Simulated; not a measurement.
# Meshes and cutoff for the phonons of ZrO2 (Cubic zirconia, Fm-3m), part 3 of 4

Wanted: convergence of the phonons of ZrO2 (Cubic zirconia, Fm-3m) against cost.

DFT LDA, scalar-relativistic, plane waves, PAW; PAW set soft_1.

So far. Step 9 (Another k mesh, q mesh 2×2×2): The highest optical mode at the zone centre (no LO-TO term) is 580.3 cm⁻¹, +0.0 cm⁻¹ against the base run. Step 10 (Another k mesh, k-mesh 12×12×12, q mesh 2×2×2): The highest optical mode at the zone centre (no LO-TO term) is 580.3 cm⁻¹, +0.0 cm⁻¹ against the base run. The relaxed cell has a = 5.026 Å (conventional setting).

The database entry behind the starting cell differs from later determinations by our own check (about 0.5 % short), so it need not match the best structure at ambient conditions.

## (11) Comparing the runs

Times are for 8 threads of Arm Neoverse V2, shared host. Results by setting:

```
no.    k-mesh  lowest mode on the q mesh (acoustic modes at Γ apart) (cm⁻¹)  highest frequency on the path or at a solved wavevector (cm⁻¹)   time  memory (GiB)
  1     6×6×6                                                        -193.2                                                           691.8  6.1 s          0.48
  2     8×8×8                                                        -193.0                                                           691.8  6.9 s          0.55
  3  12×12×12                                                          -193                                                           691.8   19 s           1.0
```

The phonon density of states has structure finer than the step of the table below, so its rows give means over 25 cm⁻¹, whole bins alone (the curve runs from -195 to 695 cm⁻¹). Peaks (cm⁻¹: height): 6×6×6 135.0: 0.0534, 265.0: 0.0237, 575.0: 0.0325; 8×8×8 135.0: 0.0533, 265.0: 0.0237, 575.0: 0.0325; 12×12×12 135.0: 0.0533, 265.0: 0.0237, 575.0: 0.0325.

The runs together. The phonon density of states by wavenumber; means over each step; values in 1/cm⁻¹/cell:

```
wavenumber (cm⁻¹)    6×6×6    8×8×8  12×12×12
             -175   2.7e-4   2.7e-4    2.7e-4
             -150   4.0e-4   4.0e-4    4.0e-4
             -125   4.2e-4   4.2e-4    4.2e-4
             -100   3.2e-4   3.3e-4    3.3e-4
              -75   2.5e-4   2.5e-4    2.5e-4
              -50   2.4e-4   2.4e-4    2.4e-4
              -25   2.5e-4   2.5e-4    2.5e-4
                0   2.8e-4   2.8e-4    2.8e-4
               25   4.2e-4   4.2e-4    4.2e-4
               50  0.00101  0.00101   0.00101
               75  0.00260  0.00260   0.00260
              100  0.00765  0.00765   0.00765
              125   0.0306   0.0306    0.0306
              150   0.0217   0.0217    0.0217
              175   0.0108   0.0108    0.0108
              200   0.0112   0.0112    0.0112
              225   0.0107   0.0107    0.0107
              250   0.0172   0.0172    0.0172
              275   0.0195   0.0195    0.0195
              300   0.0215   0.0215    0.0215
              325   0.0177   0.0177    0.0177
              350   0.0131   0.0131    0.0131
              375   0.0118   0.0118    0.0118
              400   0.0118   0.0118    0.0118
              425  0.00907  0.00908   0.00908
              450   0.0101   0.0101    0.0101
              475  0.00614  0.00614   0.00614
              500   0.0116   0.0116    0.0116
              525   0.0142   0.0142    0.0142
              550   0.0149   0.0149    0.0149
              575   0.0255   0.0255    0.0255
              600   0.0192   0.0193    0.0193
              625   0.0158   0.0158    0.0158
              650   0.0133   0.0133    0.0133
              675  0.00775  0.00778   0.00776
```

The runs together, line O. The partial phonon density of states, O by wavenumber; read off at these points; values in 1/cm⁻¹/cell:

```
wavenumber (cm⁻¹)    6×6×6    8×8×8  12×12×12
           -175.0   2.9e-4   2.9e-4    2.9e-4
           -150.0   2.8e-4   3.0e-4    3.0e-4
           -125.0   7.3e-4   7.2e-4    7.2e-4
           -100.0   3.8e-4   3.8e-4    3.7e-4
            -75.0   1.5e-4   1.5e-4    1.5e-4
            -50.0   3.5e-4   3.4e-4    3.4e-4
            -25.0   4.5e-6   5.6e-6    5.6e-6
              0.0   1.2e-5   1.1e-5    1.1e-5
             25.0   3.7e-4   3.9e-4    4.0e-4
             50.0   3.2e-4   3.3e-4    3.3e-4
             75.0   9.6e-4   9.6e-4    9.5e-4
            100.0   9.2e-4   9.3e-4    9.3e-4
            125.0  0.00165  0.00165   0.00165
            150.0  0.00168  0.00167   0.00167
            175.0  0.00194  0.00194   0.00194
            200.0  0.00221  0.00221   0.00221
            225.0   0.0038  0.00380   0.00380
            250.0  0.00585  0.00584   0.00582
            275.0  0.00883  0.00883   0.00883
            300.0   0.0153   0.0153    0.0153
            311.8   0.0159   0.0159    0.0159
            325.0   0.0142   0.0142    0.0142
            350.0   0.0113   0.0113    0.0113
            375.0   0.0108   0.0109    0.0109
            400.0   0.0119   0.0118    0.0118
            425.0  0.00909  0.00909   0.00909
            450.0   0.0102   0.0102    0.0102
            475.0  0.00547  0.00549   0.00549
            500.0   0.0111   0.0111    0.0111
            525.0   0.0138   0.0138    0.0138
            550.0   0.0146   0.0146    0.0146
            575.0   0.0277   0.0277    0.0277
            600.0   0.0186   0.0186    0.0186
            625.0   0.0150   0.0150    0.0150
            650.0   0.0122   0.0122    0.0122
            675.0  0.00751  0.00753   0.00753
            700.0   3.8e-4   3.9e-4    3.9e-4
```

## (12) Another cutoff, cutoff 170 eV, q mesh 2×2×2

The cutoff is set to 170 eV on a small fixed q mesh.

input.yaml reads:

```yaml
crystal:
  lattice:
    - [0.0, 2.5132368854, 2.5132368854]
    - [2.5132368854, 0.0, 2.5132368854]
    - [2.5132368854, 2.5132368854, 0.0]
  atoms:
    - { symbol: Zr, position: [0.0, 0.0, 0.0] }
    - { symbol: O, position: [0.25, 0.25, 0.25] }
    - { symbol: O, position: [0.75, 0.75, 0.75] }
kpoints:
  mp_grid: { grid: [8, 8, 8] }
hamiltonian:
  xc: lda
  pseudopotentials: { kind: paw, paw: { folder: soft_1 }, xc_functional: pbe }
scf:
  occupations: { method: fixed }
output:
  eigenvalues: true
phonons:
  method: dfpt
  qmesh: [2, 2, 2]
  temperatures: { t_max: 1000, t_step: 50 }
  qpath:
    path:
      - [[0.0, 0.0, 0.0], [0.5, 0.0, 0.5], [0.625, 0.25, 0.625]]
      - [[0.375, 0.375, 0.75], [0.0, 0.0, 0.0], [0.5, 0.5, 0.5], [0.5, 0.25, 0.75], [0.5, 0.0, 0.5]]
    npoints: 10
basis:
  ecutwfc: 170
```

Run with:

```console
$ dft run input.yaml --threads 8 --pin off --max-ram 16384MiB --backend cpu --events-out ev --progress --plain --runs-dir out
```

Numbers of over 12 decimals in the logs are rounded to 6 here.

Output:

```text
Warning: basis.ecutwfc = 170 eV is below the records' recommended 420 eV, and the density's cutoff is lower with it unless basis.ecutrho_ratio is high enough to keep the records' density cutoff: compare with a run at a higher cutoff
[...]
Crystal: 3 atoms, lattice volume = 31.749 Å³
Basis set: ecut = 170 eV, 169 PW (Γ), exchange–correlation on 32×32×32 points (8 copies of the dense FFT grid, shifted against one another)
Bands: 16, of which v1, the nominal top of the filled ones, is band 12 counted from 1 (11 counted from 0)
Symmetry: 48 space group operations
k-points: 29 of 512
[...]
SCF iter   1: F=—  HF=-5172.173565 eV  |F-HF|=—  |Δ(HF+E_count)|=         —  Δρ=2.44e-1  dr2=7.42e0  ethr=3.10e-3  ⟨swp⟩=4.0  Hψ=2055  notcnv=0  defer=56
[...]
SCF iter   9: F=-5169.097740 eV  HF=-5169.097740 eV  |F-HF|=9.09e-13  |Δ(HF+E_count)|=  6.09e-11  Δρ=4.88e-8  dr2=1.11e-12  ethr=1.00e-12  ⟨swp⟩=5.3  Hψ=1915  notcnv=0
the search or the solves at the SCF's close seem to have found levels that the self-consistency loop had missed (the run counts 1). By its estimate they hold under 1e-12 electrons; where the run keeps them, the occupations were computed again with them
SCF 1 converged in 9 iterations: F = -5169.097740 eV  dr2 = 1.11e-12
[...]
k-points: 59 of 512 (irreducible under 8 space group operations, time reversal used)
[...]
SCF iter   1: F=—  HF=-5169.097740 eV  |F-HF|=—  |Δ(HF+E_count)|=         —  Δρ=9.00e-8  dr2=1.99e-12  ethr=5.79e-9  ⟨swp⟩=2.9  Hψ=6548  notcnv=0  defer=118
eigensolver tolerance schedule: the retry pair's looser diagonalisation over-reported the residual by 697108.39 of it (diagonalisation noise at an unbounded share of the residual, at the tolerance the schedule requests for it); recorded, not acted on — ethr = c·dr2/N_el stays at c = 1.0e-1
[...]
SCF iter   2: F=-5169.097740 eV  HF=-5169.097740 eV  |F-HF|=1.82e-12  |Δ(HF+E_count)|=  3.01e-10  Δρ=2.94e-8  dr2=8.96e-14  ethr=1.00e-12  ⟨swp⟩=6.4  Hψ=3412  notcnv=0
SCF 2 converged in 2 iterations: F = -5169.097740 eV  dr2 = 8.96e-14
[...]
SCF converged after 9 iterations
Free energy (F): -5169.097740 eV
[...]
Internal energy: -5169.097740 eV  (E = F + TS)
E sigma→0 (E₀):  -5169.097740 eV
Fermi energy:    12.328427 eV
[...]
--- Band table (eV; the first three rows and the last of 29) ---
  k-point 0: bands = [... 8 lower, 6.6817, 11.9065, 11.9065, 11.9065, 16.0740, 16.0740, 18.4919, 23.1671]
  k-point 1: bands = [... 8 lower, 7.5353, 11.5687, 11.6278, 11.6278, 16.4685, 16.4685, 19.0721, 22.8608]
  k-point 2: bands = [... 8 lower, 8.8371, 10.6143, 11.1030, 11.1030, 17.0211, 17.0211, 19.6100, 22.4747]
  k-point 28: bands = [... 8 lower, 10.4548, 10.4548, 10.9542, 12.3284, 17.7660, 17.9810, 19.5764, 19.5764]
[...]
ASR residual: 5.191e-5 → 0.000e0 eV/Å²; symmetrization residual: 2.033e-6 eV/Å²
  ASR residual per site (eV/Å²): 5.19e-5 5.78e-6 5.78e-6
  Γ frequencies (cm⁻¹): 0.00 0.00 0.00 548.08 548.08 548.08 748.91 748.91 748.91
  Unit cell's response to a homogeneous field, on a k mesh of 8×8×8: 1 representative field direction (Σ response iterations 7)
  ε∞ (high-frequency dielectric tensor):
        5.958363    -0.000000    -0.000000
        0.000000     5.958363     0.000000
        0.000000     0.000000     5.958363
  ε⁰ (static dielectric tensor): not given — the deck does not say what the cell's rigid motions are, and on a molecule in a box or a wire the rigid rotations would enter the sum over the modes at Γ. For a crystal or a slab, whose only rigid motions are the translations, set phonons.rigid_motions: translations.
  Born effective charges Z* (e; rows j = field, columns β = displacement):
    site 0:
         5.86828    0.00000    0.00000
         0.00000    5.86828    0.00000
         0.00000    0.00000    5.86828
    site 1:
        -2.93414   -0.00000   -0.00000
        -0.00000   -2.93414   -0.00000
         0.00000   -0.00000   -2.93414
    site 2:
        -2.93414   -0.00000   -0.00000
        -0.00000   -2.93414   -0.00000
         0.00000   -0.00000   -2.93414
  Z* charge neutrality: 2.139e-5 e pre-enforcement
[...]
optical modes at Γ without the LO–TO term, one row a degenerate level:
      ω (cm⁻¹)  modes    IR ((D/Å)²/amu)
        548.08      3           100.6154
        748.91      3             0.0000
  optical modes at Γ + LO–TO along q̂ = [1.0000, 0.0000, 0.0000]:
      ω (cm⁻¹)  modes    IR ((D/Å)²/amu)
        548.08      2            67.0769
        748.91      3             0.0000
        823.73      1            33.5385
  optical modes at Γ + LO–TO along q̂ = [0.0000, 1.0000, 0.0000]:
      ω (cm⁻¹)  modes    IR ((D/Å)²/amu)
        548.08      2            67.0769
        748.91      3             0.0000
        823.73      1            33.5385
  optical modes at Γ + LO–TO along q̂ = [0.0000, 0.0000, 1.0000]:
      ω (cm⁻¹)  modes    IR ((D/Å)²/amu)
        548.08      2            67.0769
        748.91      3             0.0000
        823.73      1            33.5385
--- Phonons (arbitrary-q DFPT): 3 irreducible q on the 2×2×2 mesh ---
[...]
interpolated dispersion: 63 rows × 9 modes
[...]
zero-point energy: 0.294961 eV/cell   skipped modes (ω ≤ 0): 3   left out of the sums: 3.13e-5 of the cell's modes: C_V's classical limit lies that fraction below 3 k_B per atom; for a crystal, a wire or a layer, F and S can be off by more, and a phonons.interpolated_qmesh denser along its periods is the remedy for the sampling
```

It took 3.7 s on 8 threads of Arm Neoverse V2, shared host; peak memory 0.43 GiB.

The run finished; it serves as a test, and its numbers are not taken as the result.

## (13) Another cutoff, cutoff 230 eV, q mesh 2×2×2

The cutoff is set to 230 eV on a small fixed q mesh.

input.yaml, as its differences from that of step 12:

```diff
@@ -28,2 +28,2 @@
 basis:
-  ecutwfc: 170
+  ecutwfc: 230
```

Output:

```text
[...]
Crystal: 3 atoms, lattice volume = 31.749 Å³
Basis set: ecut = 230 eV, 259 PW (Γ), exchange–correlation on 36×36×36 points (8 copies of the dense FFT grid, shifted against one another)
Bands: 16, of which v1, the nominal top of the filled ones, is band 12 counted from 1 (11 counted from 0)
Symmetry: 48 space group operations
k-points: 29 of 512
[...]
SCF iter   1: F=—  HF=-5188.327262 eV  |F-HF|=—  |Δ(HF+E_count)|=         —  Δρ=9.34e-2  dr2=9.82e-1  ethr=3.10e-3  ⟨swp⟩=4.0  Hψ=1990  notcnv=0  defer=56
[...]
SCF iter   8: F=-5187.943788 eV  HF=-5187.943788 eV  |F-HF|=2.73e-12  |Δ(HF+E_count)|=  1.61e-10  Δρ=2.25e-7  dr2=4.45e-12  ethr=1.00e-12  ⟨swp⟩=6.6  Hψ=2319  notcnv=0
SCF 1 converged in 8 iterations: F = -5187.943788 eV  dr2 = 4.45e-12
[...]
k-points: 59 of 512 (irreducible under 8 space group operations, time reversal used)
[...]
SCF iter   3: F=-5187.943788 eV  HF=-5187.943788 eV  |F-HF|=1.55e-11  |Δ(HF+E_count)|=  2.64e-11  Δρ=3.50e-7  dr2=2.12e-11  ethr=1.00e-12  ⟨swp⟩=1.0  Hψ=2124  notcnv=0
SCF 2 converged in 3 iterations: F = -5187.943788 eV  dr2 = 2.12e-11
[...]
SCF converged after 8 iterations
Free energy (F): -5187.943788 eV
[...]
Internal energy: -5187.943788 eV  (E = F + TS)
E sigma→0 (E₀):  -5187.943788 eV
Fermi energy:    12.317076 eV
[...]
--- Band table (eV; the first three rows and the last of 29) ---
  k-point 0: bands = [... 8 lower, 6.8122, 11.9606, 11.9606, 11.9606, 15.7478, 15.7478, 18.8430, 22.0678]
  k-point 1: bands = [... 8 lower, 7.2564, 11.3797, 11.5770, 11.5770, 16.0518, 16.0518, 19.3349, 21.5326]
  k-point 2: bands = [... 8 lower, 8.4839, 10.7729, 10.9780, 10.9780, 16.5113, 16.5113, 19.3332, 21.4586]
  k-point 28: bands = [... 8 lower, 9.9016, 9.9016, 11.0093, 12.2744, 16.9365, 17.0754, 18.9505, 18.9505]
[...]
ASR residual: 1.064e-4 → 0.000e0 eV/Å²; symmetrization residual: 2.952e-7 eV/Å²
  ASR residual per site (eV/Å²): 7.47e-5 1.06e-4 1.06e-4
  Γ frequencies (cm⁻¹): 0.00 0.00 0.00 215.51 215.51 215.51 526.14 526.14 526.14
[...]
ε∞ (high-frequency dielectric tensor):
        5.854256     0.000000     0.000000
        0.000000     5.854256     0.000000
        0.000000    -0.000000     5.854256
[...]
Born effective charges Z* (e; rows j = field, columns β = displacement):
    site 0:
         5.85982    0.00000    0.00000
        -0.00000    5.85982    0.00000
         0.00000   -0.00000    5.85982
    site 1:
        -2.92991   -0.00000   -0.00000
         0.00000   -2.92991   -0.00000
         0.00000    0.00000   -2.92991
    site 2:
        -2.92991   -0.00000   -0.00000
         0.00000   -2.92991   -0.00000
         0.00000    0.00000   -2.92991
  Z* charge neutrality: 1.232e-5 e pre-enforcement
[...]
optical modes at Γ without the LO–TO term, one row a degenerate level:
      ω (cm⁻¹)  modes    IR ((D/Å)²/amu)
        215.51      3           100.3252
        526.14      3             0.0000
  optical modes at Γ + LO–TO along q̂ = [1.0000, 0.0000, 0.0000]:
      ω (cm⁻¹)  modes    IR ((D/Å)²/amu)
        215.51      2            66.8835
        526.14      3             0.0000
        655.89      1            33.4417
  optical modes at Γ + LO–TO along q̂ = [0.0000, 1.0000, 0.0000]:
      ω (cm⁻¹)  modes    IR ((D/Å)²/amu)
        215.51      2            66.8835
        526.14      3             0.0000
        655.89      1            33.4417
  optical modes at Γ + LO–TO along q̂ = [0.0000, 0.0000, 1.0000]:
      ω (cm⁻¹)  modes    IR ((D/Å)²/amu)
        215.51      2            66.8835
        526.14      3             0.0000
        655.89      1            33.4417
--- Phonons (arbitrary-q DFPT): 3 irreducible q on the 2×2×2 mesh ---
[...]
interpolated dispersion: 63 rows × 9 modes
[...]
```

Run time: 4.6 s. Hardware: 8 threads; peak memory 0.47 GiB.

The run finished; it serves as a test, and its numbers are not taken as the result.

## (14) Another cutoff, cutoff 290 eV, q mesh 2×2×2

The cutoff is set to 290 eV on a small fixed q mesh.

input.yaml, as its differences from that of step 13:

```diff
@@ -28,2 +28,2 @@
 basis:
-  ecutwfc: 230
+  ecutwfc: 290
```

Output:

```text
[...]
Crystal: 3 atoms, lattice volume = 31.749 Å³
Basis set: ecut = 290 eV, 339 PW (Γ), exchange–correlation on 40×40×40 points (8 copies of the dense FFT grid, shifted against one another)
Bands: 16, of which v1, the nominal top of the filled ones, is band 12 counted from 1 (11 counted from 0)
Symmetry: 48 space group operations
k-points: 29 of 512
[...]
SCF iter   1: F=—  HF=-5192.767790 eV  |F-HF|=—  |Δ(HF+E_count)|=         —  Δρ=5.79e-2  dr2=8.29e-1  ethr=3.10e-3  ⟨swp⟩=4.0  Hψ=2031  notcnv=0  defer=58
[...]
SCF iter  10: F=-5192.572114 eV  HF=-5192.572114 eV  |F-HF|=0.00e0  |Δ(HF+E_count)|=  1.82e-12  Δρ=1.13e-8  dr2=4.10e-14  ethr=1.00e-12  ⟨swp⟩=6.3  Hψ=2295  notcnv=0
SCF 1 converged in 10 iterations: F = -5192.572114 eV  dr2 = 4.10e-14
[...]
k-points: 59 of 512 (irreducible under 8 space group operations, time reversal used)
[...]
SCF iter   3: F=-5192.572114 eV  HF=-5192.572114 eV  |F-HF|=1.00e-11  |Δ(HF+E_count)|=  1.46e-11  Δρ=2.63e-7  dr2=1.27e-11  ethr=1.00e-12  ⟨swp⟩=1.0  Hψ=2124  notcnv=0
SCF 2 converged in 3 iterations: F = -5192.572114 eV  dr2 = 1.27e-11
[...]
SCF converged after 10 iterations
Free energy (F): -5192.572114 eV
[...]
Internal energy: -5192.572114 eV  (E = F + TS)
E sigma→0 (E₀):  -5192.572114 eV
Fermi energy:    12.336177 eV
[...]
--- Band table (eV; the first three rows and the last of 29) ---
  k-point 0: bands = [... 8 lower, 6.8897, 11.7943, 11.7943, 11.7943, 15.7113, 15.7113, 18.9659, 22.2510]
  k-point 1: bands = [... 8 lower, 7.3322, 11.4367, 11.5088, 11.5088, 16.0306, 16.0306, 19.4416, 21.6686]
  k-point 2: bands = [... 8 lower, 8.3646, 10.6795, 10.9888, 10.9888, 16.4828, 16.4828, 19.3424, 21.5015]
  k-point 28: bands = [... 8 lower, 9.8912, 9.8912, 10.9061, 12.1229, 16.8839, 17.0401, 18.9842, 18.9842]
[...]
ASR residual: 9.274e-6 → 0.000e0 eV/Å²; symmetrization residual: 3.455e-7 eV/Å²
  ASR residual per site (eV/Å²): 9.27e-6 2.06e-6 2.06e-6
  Γ frequencies (cm⁻¹): 0.00 0.00 0.00 243.16 243.16 243.16 583.12 583.12 583.12
[...]
ε∞ (high-frequency dielectric tensor):
        5.815170    -0.000000     0.000000
        0.000000     5.815170     0.000000
       -0.000000    -0.000000     5.815170
[...]
Born effective charges Z* (e; rows j = field, columns β = displacement):
    site 0:
         5.72125   -0.00000    0.00000
         0.00000    5.72125   -0.00000
        -0.00000    0.00000    5.72125
    site 1:
        -2.86062    0.00000   -0.00000
        -0.00000   -2.86062   -0.00000
         0.00000   -0.00000   -2.86062
    site 2:
        -2.86062    0.00000   -0.00000
        -0.00000   -2.86062    0.00000
        -0.00000   -0.00000   -2.86062
  Z* charge neutrality: 8.682e-6 e pre-enforcement
[...]
optical modes at Γ without the LO–TO term, one row a degenerate level:
      ω (cm⁻¹)  modes    IR ((D/Å)²/amu)
        243.16      3            95.6364
        583.12      3             0.0000
  optical modes at Γ + LO–TO along q̂ = [1.0000, 0.0000, 0.0000]:
      ω (cm⁻¹)  modes    IR ((D/Å)²/amu)
        243.16      2            63.7576
        583.12      3             0.0000
        653.76      1            31.8788
  optical modes at Γ + LO–TO along q̂ = [0.0000, 1.0000, 0.0000]:
      ω (cm⁻¹)  modes    IR ((D/Å)²/amu)
        243.16      2            63.7576
        583.12      3             0.0000
        653.76      1            31.8788
  optical modes at Γ + LO–TO along q̂ = [0.0000, 0.0000, 1.0000]:
      ω (cm⁻¹)  modes    IR ((D/Å)²/amu)
        243.16      2            63.7576
        583.12      3             0.0000
        653.76      1            31.8788
--- Phonons (arbitrary-q DFPT): 3 irreducible q on the 2×2×2 mesh ---
[...]
interpolated dispersion: 63 rows × 9 modes
[...]
```

The job ended after 5.9 s (8 threads; peak memory 0.49 GiB).

The run finished; it serves as a test, and its numbers are not taken as the result.

[end of part 3 of 4]

[Logs are printed without paths, hosts, clocks, repeated set-up lines and the standing remarks that a program may print on its own settings, such as how far it seeks lower states.]

[Hosts, paths, dates, database ids (printed as entryN), source tags and the programs' standing remarks are cut or masked in the printed files.]
